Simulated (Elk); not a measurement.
Planning a run of Elk 11.2.3 (patched build) on RbCl (Pm-3m). The input:

```
tasks
  180

xctype
  3

rgkmax
  7.0

gmaxvr
  14.0

lmaxo
  7

lorbcnd
  .true.

tshift
  .false.

ngridk
  4 4 4

vkloff
  0.05 0.15 0.25

nempty
  10

swidth
  0.00551

scissor
  0.10398

gmaxrf
  2.5

wplot
  329 100 0
  0.0 0.6046

optcomp
  1 1
  2 2
  3 3

sppath
  './'

avec
  7.4379062985 0.0000000000 0.0000000000
  0.0000000000 7.4379062985 0.0000000000
  0.0000000000 0.0000000000 7.4379062985

atoms
  2
  'Rb.in'
  1
  0.0000000000 0.0000000000 0.0000000000
  'Cl.in'
  1
  0.5000000000 0.5000000000 0.5000000000
```

```sh
OMP_NUM_THREADS=8 elk > log
```

Estimate wall time and host memory on 8 threads of Intel Xeon Platinum 8488C (Sapphire Rapids), shared host.

It took 29 s; on shared hardware allow 14 s to 57 s. Peak host memory was 0.11 GiB.

[Paths, hosts, dates, memory and timing lines, banners, echoed tables and standing remarks are left out of the program output.]

[Logs are printed without paths, hosts, clocks, repeated set-up lines and the standing remarks that a program may print on its own settings, such as how far it seeks lower states.]

[Runs of the session that timed out or met a known fault of the program may be left out.]

[Hosts, paths, dates, database ids (printed as entryN), source tags and the programs' standing remarks are cut or masked in the printed files.]
